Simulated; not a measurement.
Records of electronic-structure calculations.

```json
{"subject": "Lattice dynamics of LiHg (Pm-3m)", "lattice_ang": [[3.2573, 0.0, 0.0], [0.0, 3.2573, 0.0], [0.0, 0.0, 3.2573]], "atoms": [["Li", 0.0, 0.0, 0.0], ["Hg", 0.5, 0.5, 0.5]], "method": "DFT PBEsol, scalar-relativistic, plane waves, PAW; PAW set soft_1", "program": "unnamed code", "settings_of_one_run": "cutoff 420 eV, 12×12×12 k-mesh, 4×4×4 q-mesh, Methfessel-Paxton occupations, smearing width 0.2 eV, PAW set soft 1", "cost": "2 runs, 2.9 min in all on 4 threads of Arm Neoverse V2, shared host (the runs of this entry)", "notes": "The database entry behind the starting cell differs from later determinations by our own check (0.1 to 0.3 % short, probably kX units). With no gap, or one that is small against the smearing, the frequencies hang on the k mesh and the smearing, most of all near Kohn anomalies. The phonon runs are without spin polarisation, although the cell has an odd electron count. Spin-orbit coupling is left out, which can matter for the heavy elements here. The PAW files were made for PBE and serve the other functionals too. These are harmonic frequencies at zero temperature: anharmonic shifts, linewidths and thermal expansion are left out.", "results": {"space_group_within_0p01_a": "Pm-3m", "volume_per_atom": "17.3 Å³", "electronic_character": "no gap on this mesh", "highest_optical_mode_at_the_zone_centre_no_lo_to_term": "275 cm⁻¹", "lowest_optical_zone_centre_mode": "275 cm⁻¹", "lowest_mode_on_the_q_mesh_acoustic_modes_at_gamma_apart": "27.9 cm⁻¹", "highest_frequency_on_the_path_or_at_a_solved_wavevector": "323 cm⁻¹", "zero_point_energy_per_atom": "32.6 meV", "heat_capacity_at_300_k": "22.9 J/(mol atoms K)", "vibrational_entropy_at_300_k": "39.8 J/(mol atoms K)", "debye_temperature_second_moment": "402 K", "imaginary_modes_on_the_4x4x4_q_mesh": "none"}}
```

[Logs are printed without paths, hosts, clocks, repeated set-up lines and the standing remarks that a program may print on its own settings, such as how far it seeks lower states.]

[Hosts, paths, dates, database ids (printed as entryN), source tags and the programs' standing remarks are cut or masked in the printed files.]
